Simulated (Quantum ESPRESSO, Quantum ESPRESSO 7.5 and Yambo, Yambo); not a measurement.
# CdSe (F-43m): Bethe-Salpeter spectra with Yambo

Aim: the absorption spectrum of CdSe (F-43m) with electron-hole interaction, and what each part of the kernel does.

Main program and level: Quantum ESPRESSO 7.5 and Yambo 5.3.0; PBE and many-body steps on it, plane waves.

Report form: the programs' logs are mostly left out.

## Step 1: The starting structure

The structure is cubic, space group F-43m (No. 216). The conventional cell has a = 6.141 Å, b = 6.141 Å, c = 6.141 Å, α = 90.00°, β = 90.00°, γ = 90.00°. Nearest to Cd lie 4 Se at 2.66 Å. Se has 4 Cd at 2.66 Å nearest. Farther neighbours and most contacts between anions are not listed.

As a file:

```cif
data_structure
_symmetry_space_group_name_H-M 'F-43m'
_symmetry_Int_Tables_number 216
_cell_length_a 6.1405
_cell_length_b 6.1405
_cell_length_c 6.1405
_cell_angle_alpha 90.000
_cell_angle_beta 90.000
_cell_angle_gamma 90.000
_cell_volume 231.54
loop_
_atom_site_label
_atom_site_type_symbol
_atom_site_symmetry_multiplicity
_atom_site_Wyckoff_symbol
_atom_site_fract_x
_atom_site_fract_y
_atom_site_fract_z
_atom_site_occupancy
Cd1 Cd 4 a 0.00000 0.00000 0.00000 1
Se1 Se 4 c 0.25000 0.25000 0.25000 1
```

The cell and positions are those that the Materials Project relaxed with its own functionals (PBE, PBE+U or r2SCAN), kept fixed.

## Step 2: Empty states on the mesh, 4×4×4 mesh, 149 bands

This step: Quantum ESPRESSO 7.5; DFT, PBE, plane waves, norm-conserving pseudopotentials.

The sums over transitions need many empty states on a uniform mesh; this step solves for them.

Input file pw.in:

```
&control
  calculation = 'nscf'
  prefix = 'x'
  outdir = 'o'
  pseudo_dir = 'pseudo'
/
&system
  ibrav = 0
  nat = 2
  ntyp = 2
  ecutwfc = 94.0
  nbnd = 149
  force_symmorphic = .true.
/
&electrons
  conv_thr = 1e-9
  electron_maxstep = 80
  diago_full_acc = .true.
  diago_thr_init = 5e-6
/
ATOMIC_SPECIES
  Cd 112.41 Cd.upf
  Se 78.971 Se.upf
CELL_PARAMETERS angstrom
  -0.0000000000 3.0702711986 3.0702711986
  3.0702711986 -0.0000000000 3.0702711986
  3.0702711986 3.0702711986 -0.0000000000
ATOMIC_POSITIONS crystal
  Cd 0.0000000000 0.0000000000 0.0000000000
  Se 0.7500000000 0.7500000000 0.7500000000
K_POINTS automatic
  4 4 4 0 0 0
```

Run with:

```
OMP_NUM_THREADS=1 mpirun -n 4 pw.x -nk 4 -in pw.in > pw.out
```

It took 23 s on 4 MPI ranks of Arm Neoverse V1, shared host; peak memory 0.52 GiB; 91 s of CPU time.

Numbers from this step:

```
gap                                                           : 0.5475 eV
k of the valence top                                          : 0, 0, 0
k of the conduction bottom                                    : 0, 0, 0
least direct gap                                              : 0.5475 eV
k points computed                                             : 8
lowest point of the top converged band, above the valence top : 91.2936 eV
```

On this mesh the gap is 0.547 eV.

The density comes from a self-consistent run that is not shown.

## Step 3: Conversion and set-up

This step: Yambo 5.3.0; conversion and set-up on PBE, plane waves, norm-conserving pseudopotentials.

The states are converted to the many-body program's format and the q mesh is built.

Run with:

```
(cd o/x.save; p2y > p2y.log; mv SAVE ../..); yambo > setup.log
```

## Step 4: Screening and self-energy, 4×4×4 mesh, 149 bands, screening to 129.3 eV

G0W0 replaces the xc potential by the self-energy, built once from these orbitals. Only a window of levels is corrected, while the sums run over the empty bands that the input names.

This step: G0W0 on PBE, plane waves, norm-conserving pseudopotentials.

Input file gw1.in:

```
HF_and_locXC
gw0
dyson
ppa
em1d
rim_cut
RandQpts= 1000000
RandGvec= 1 RL
EXXRLvcs= 94 Ry
VXCRLvcs= 376 Ry
Chimod= "HARTREE"
% BndsRnXp
 1 | 149 |
%
NGsBlkXp= 9.5 Ry
% LongDrXp
 1 | 1 | 1 |
%
% GbndRnge
 1 | 149 |
%
DysSolver= "n"
ExtendOut
PPAPntXp= 27.21138 eV
% QPkrange
 1 | 8 | 16 | 23 |
%
```

Run with:

```
OMP_NUM_THREADS=1 mpirun -n 4 yambo -F gw1.in -J gw1 -C gw1 > gw1.log
```

Numbers from this step:

* G0W0 gap on the mesh: 1.705 eV
* starting gap on the mesh: 0.5475 eV
* k of the valence top: 0, 0, 0
* k of the conduction bottom: 0, 0, 0
* least direct G0W0 gap on the computed points: 1.705 eV

The gap on the mesh goes from 0.55 eV to 1.70 eV, a correction of +1.16 eV.

The gap opens by 1.157 eV; the next steps shift the empty bands rigidly by 1.157 eV.

## Step 5: Excitons

Optical absorption needs the electron-hole interaction, solved here in a basis of vertical transitions on the mesh.

This step: Bethe-Salpeter equation on PBE with a scissors shift, plane waves, norm-conserving pseudopotentials.

Input file bse3.in:

```
optics
bss
bse
em1s
dipoles
rim_cut
RandQpts= 1000000
RandGvec= 1 RL
Chimod= "HARTREE"
BSKmod= "SEX"
BSEmod= "resonant"
BSSmod= "d"
BSENGexx= 30 Ry
BSENGBlk= 6 Ry
% BSEQptR
 1 | 1 |
%
% BSEBands
 16 | 23 |
%
% BEnRange
 0 | 7 | eV
%
% BDmRange
 0.1 | 0.1 | eV
%
BEnSteps= 141
% BLongDir
 1 | 0 | 0 |
%
% BndsRnXs
 1 | 79 |
%
NGsBlkXs= 6 Ry
% LongDrXs
 1 | 1 | 1 |
%
% KfnQP_E
 1.157 | 1.0 | 1.0 |
%
WRbsWF
```

Run with:

```
OMP_NUM_THREADS=1 mpirun -n 4 yambo -F bse3.in -J bse3 -C bse3 > bse3.log
```

Numbers from this step:

- transitions in the window: 960
- direct gap of the transition levels: 1.704 eV
- lowest state: 1.658 eV
- first strong exciton (over a fiftieth of the strongest listed): 1.658 eV
- binding of the lowest state below the direct gap: 0.04603 eV
- Coulomb term of one mesh cell: 0.05864 eV

The binding is 0.79 times the screened Coulomb term of one mesh cell (0.06 eV), so it is not shown settled.

The lowest state lies at 1.658 eV, 0.046 eV under the direct gap.

Lines within 3 meV are set at the lowest of them, and the highest group, which the list may cut short, is left out. Exciton lines, with heights relative to the strongest:

```
position (eV)  lines merged  strength, relative
        1.658             3                 100
        3.633             3                  29
        3.724             3                 0.0
        3.747             2                 0.0
        3.752             5                 0.0
        3.769             3                 0.1
        4.182             3                 6.8
```

The ε₂ has structure finer than the step of the table below, so its rows give means over 0.25 eV, whole bins alone (the curve runs from 0 to 7 eV). Peaks (eV: height): BSE 1.650: 128, 3.650: 37.5, 6.000: 21.1; no electron-hole interaction 1.700: 118, 3.800: 29.1, 6.100: 29.5.

Field along x; broadening 0.1 eV; transition window only. Limits: finite bands, cutoff and mesh; exchange with frozen shells missing; mesh may overstate the screening; no spin-orbit coupling; exciton not shown settled in the k mesh. Table of ε₂ by photon energy; means over each step:

```
photon energy (eV)    BSE  no electron-hole interaction
              0.25  0.716                         0.615
              0.50   1.04                         0.880
              0.75   1.66                          1.38
              1.00   3.13                          2.49
              1.25   8.22                          6.01
              1.50   48.2                          29.9
              1.75   74.1                          78.7
              2.00   12.0                          14.6
              2.25   4.06                          4.28
              2.50   2.23                          2.17
              2.75   1.69                          1.49
              3.00   1.83                          1.36
              3.25   3.42                          1.79
              3.50   17.7                          4.71
              3.75   19.8                          20.9
              4.00   6.08                          9.70
              4.25   6.97                          10.8
              4.50   2.00                          2.92
              4.75   1.45                          1.47
              5.00   2.52                          1.62
              5.25   8.86                          4.59
              5.50   10.5                          10.6
              5.75   7.18                          7.02
              6.00   16.0                          17.0
              6.25   6.28                          15.7
              6.50   3.79                          7.25
              6.75   2.58                          4.27
```

The program warns that the window of bands cuts a degenerate level, which breaks the symmetry of states and spectrum.

## Step 6: Levels from G0W0

This step: Bethe-Salpeter equation on PBE with G0W0 levels, plane waves, norm-conserving pseudopotentials.

bse4.in, as its differences from bse3.in of step 5:

```diff
@@ -21,3 +21,3 @@
 % BEnRange
- 0 | 7 | eV
+ 0 | 5 | eV
 %
@@ -26,3 +26,3 @@
 %
-BEnSteps= 141
+BEnSteps= 101
 % BLongDir
@@ -37,5 +37,3 @@
 %
-% KfnQP_E
- 1.157 | 1.0 | 1.0 |
-%
+KfnQPdb= "E < ./gw1/ndb.QP"
 WRbsWF
```

Run with:

```
OMP_NUM_THREADS=1 mpirun -n 4 yambo -F bse4.in -J bse4,bse3_W -C bse4 > bse4.log
```

This step gave:

```
transitions in the window                                      : 960
direct gap of the transition levels                            : 1.705 eV
lowest state                                                   : 1.659 eV
first strong exciton (over a fiftieth of the strongest listed) : 1.659 eV
binding of the lowest state below the direct gap               : 0.04602 eV
Coulomb term of one mesh cell                                  : 0.05864 eV
```

The binding is 0.78 times the screened Coulomb term of one mesh cell (0.06 eV), so it is not shown settled.

The lowest state lies at 1.659 eV, 0.046 eV under the direct gap.

The program warns that the window of bands cuts a degenerate level, which breaks the symmetry of states and spectrum.

## Step 7: Triplet (no exchange term)

This step: Bethe-Salpeter equation on PBE with a scissors shift, plane waves, norm-conserving pseudopotentials.

bse5.in, as its differences from bse4.in of step 6:

```diff
@@ -12,3 +12,3 @@
 BSSmod= "d"
-BSENGexx= 30 Ry
+BSENGexx= 1 RL
 BSENGBlk= 6 Ry
@@ -37,3 +37,5 @@
 %
-KfnQPdb= "E < ./gw1/ndb.QP"
+% KfnQP_E
+ 1.157 | 1.0 | 1.0 |
+%
 WRbsWF
```

Run with:

```
OMP_NUM_THREADS=1 mpirun -n 4 yambo -F bse5.in -J bse5,bse3_W -C bse5 > bse5.log
```

The lowest triplet lies at 1.642 eV; without spin-orbit coupling triplets are dark, so no spectrum is read.

The program warns that the window of bands cuts a degenerate level, which breaks the symmetry of states and spectrum.

## Step 8: Beyond Tamm-Dancoff

bse6.in, as its differences from bse5.in of step 7:

```diff
@@ -10,5 +10,5 @@
 BSKmod= "SEX"
-BSEmod= "resonant"
+BSEmod= "coupling"
 BSSmod= "d"
-BSENGexx= 1 RL
+BSENGexx= 30 Ry
 BSENGBlk= 6 Ry
```

Run with:

```
OMP_NUM_THREADS=1 mpirun -n 4 yambo -F bse6.in -J bse6,bse3_W -C bse6 > bse6.log
```

This step gave:

```yaml
transitions_in_the_window: 960
direct_gap_of_the_transition_levels: 1.704 eV
lowest_state: 1.658 eV
first_strong_exciton_over_a_fiftieth_of_the_strongest_listed: 1.658 eV
binding_of_the_lowest_state_below_the_direct_gap: 0.04677 eV
coulomb_term_of_one_mesh_cell: 0.05864 eV
```

The binding is 0.80 times the screened Coulomb term of one mesh cell (0.06 eV), so it is not shown settled.

The lowest state lies at 1.658 eV, 0.047 eV under the direct gap.

The ε₂ has structure finer than the step of the table below, so its rows give means over 0.2 eV, whole bins alone (the curve runs from 0 to 5 eV). Peaks (eV: height): BSE 1.65: 127, 3.65: 35.4; no electron-hole interaction 1.70: 117, 3.80: 29.1.

Field along x; broadening 0.1 eV; transition window only. Limits: finite bands, cutoff and mesh; exchange with frozen shells missing; mesh may overstate the screening; no spin-orbit coupling; exciton not shown settled in the k mesh. Table of ε₂ by photon energy; means over each step:

```
photon energy (eV)    BSE  no electron-hole interaction
               0.2  0.241                         0.204
               0.4  0.525                         0.444
               0.6  0.921                         0.770
               0.8   1.57                          1.29
               1.0   2.83                          2.26
               1.2   6.02                          4.56
               1.4   18.9                          12.6
               1.6   88.6                          62.9
               1.8   50.5                          66.9
               2.0   11.0                          13.5
               2.2   4.49                          4.91
               2.4   2.54                          2.60
               2.6   1.78                          1.71
               2.8   1.53                          1.34
               3.0   1.67                          1.28
               3.2   2.58                          1.54
               3.4   7.17                          2.66
               3.6   27.7                          8.86
               3.8   12.1                          23.3
               4.0   5.30                          8.73
               4.2   7.81                          12.0
               4.4   2.71                          4.99
               4.6   1.42                          1.86
               4.8   1.35                          1.36
```

The program warns that the window of bands cuts a degenerate level, which breaks the symmetry of states and spectrum.

## Step 9: Finite momentum (q 2)

bse7.in, as its differences from bse6.in of step 8:

```diff
@@ -10,3 +10,3 @@
 BSKmod= "SEX"
-BSEmod= "coupling"
+BSEmod= "resonant"
 BSSmod= "d"
@@ -15,3 +15,3 @@
 % BSEQptR
- 1 | 1 |
+ 2 | 2 |
 %
```

Run with:

```
OMP_NUM_THREADS=1 mpirun -n 4 yambo -F bse7.in -J bse7,bse3_W -C bse7 > bse7.log
```

Numbers from this step:

```
transitions in the window                                      : 960
lowest state                                                   : 2.038 eV
first strong exciton (over a fiftieth of the strongest listed) : 3.374 eV
```

The lowest state lies at 2.038 eV.

The ε₂ has structure finer than the step of the table below, so its rows give means over 0.2 eV, whole bins alone (the curve runs from 0 to 5 eV). Peaks (eV: height): BSE 4.20: 6.54, 4.75: 4.34; no electron-hole interaction 4.35: 3.40, 4.75: 3.01.

Longitudinal response along q; broadening 0.1 eV; transition window only; momentum transfer q number 2. Limits: finite bands, cutoff and mesh; exchange with frozen shells missing; mesh may overstate the screening; no spin-orbit coupling; exciton not shown settled in the k mesh. The ε₂ by photon energy; means over each step:

```
photon energy (eV)     BSE  no electron-hole interaction
               0.2  0.0252                        0.0213
               0.4  0.0272                        0.0227
               0.6  0.0294                        0.0244
               0.8  0.0319                        0.0262
               1.0  0.0348                        0.0283
               1.2  0.0381                        0.0307
               1.4  0.0421                        0.0334
               1.6  0.0468                        0.0366
               1.8  0.0525                        0.0403
               2.0  0.0595                        0.0449
               2.2  0.0685                        0.0505
               2.4  0.0806                        0.0577
               2.6  0.0977                        0.0674
               2.8   0.125                        0.0821
               3.0   0.182                         0.110
               3.2   0.409                         0.206
               3.4   0.857                         0.480
               3.6   0.469                         0.273
               3.8   0.594                         0.271
               4.0    1.57                         0.477
               4.2    5.39                          1.63
               4.4    3.16                          2.78
               4.6    2.46                          1.66
               4.8    3.42                          2.41
```

The program warns that the window of bands cuts a degenerate level, which breaks the symmetry of states and spectrum.

## Step 10: Finite momentum (q 3)

bse8.in, as its differences from bse7.in of step 9:

```diff
@@ -15,3 +15,3 @@
 % BSEQptR
- 2 | 2 |
+ 3 | 3 |
 %
```

Run with:

```
OMP_NUM_THREADS=1 mpirun -n 4 yambo -F bse8.in -J bse8,bse3_W -C bse8 > bse8.log
```

Numbers from this step:

```yaml
transitions_in_the_window: 960
lowest_state: 2.367 eV
first_strong_exciton_over_a_fiftieth_of_the_strongest_listed: 3.483 eV
```

The lowest state lies at 2.367 eV.

The program warns that the window of bands cuts a degenerate level, which breaks the symmetry of states and spectrum.

## Step 11: RPA with local fields (no direct term)

Input file bse9.in:

```
optics
bss
bse
em1s
dipoles
rim_cut
RandQpts= 1000000
RandGvec= 1 RL
Chimod= "HARTREE"
BSKmod= "HARTREE"
BSEmod= "resonant"
BSSmod= "h"
BSENGexx= 30 Ry
BSENGBlk= 6 Ry
% BSEQptR
 1 | 1 |
%
% BSEBands
 16 | 23 |
%
% BEnRange
 0 | 7 | eV
%
% BDmRange
 0.1 | 0.1 | eV
%
BEnSteps= 141
% BLongDir
 1 | 0 | 0 |
%
% BndsRnXs
 1 | 79 |
%
NGsBlkXs= 6 Ry
% LongDrXs
 1 | 1 | 1 |
%
% KfnQP_E
 1.157 | 1.0 | 1.0 |
%
BSHayTrs= -0.02
```

Run with:

```
OMP_NUM_THREADS=1 mpirun -n 4 yambo -F bse9.in -J bse9,bse3_W -C bse9 > bse9.log
```

This step gave:

* transitions in the window: 960
* direct gap of the transition levels: 1.704 eV

(Continued in part 2 of 2.)

[Paths, hosts, dates, memory and timing lines, banners, echoed tables and standing remarks are left out of the program output.]

[Logs are printed without paths, hosts, clocks, repeated set-up lines and the standing remarks that a program may print on its own settings, such as how far it seeks lower states.]

[Runs of the session that timed out or met a known fault of the program may be left out.]

[Hosts, paths, dates, database ids (printed as entryN), source tags and the programs' standing remarks are cut or masked in the printed files.]
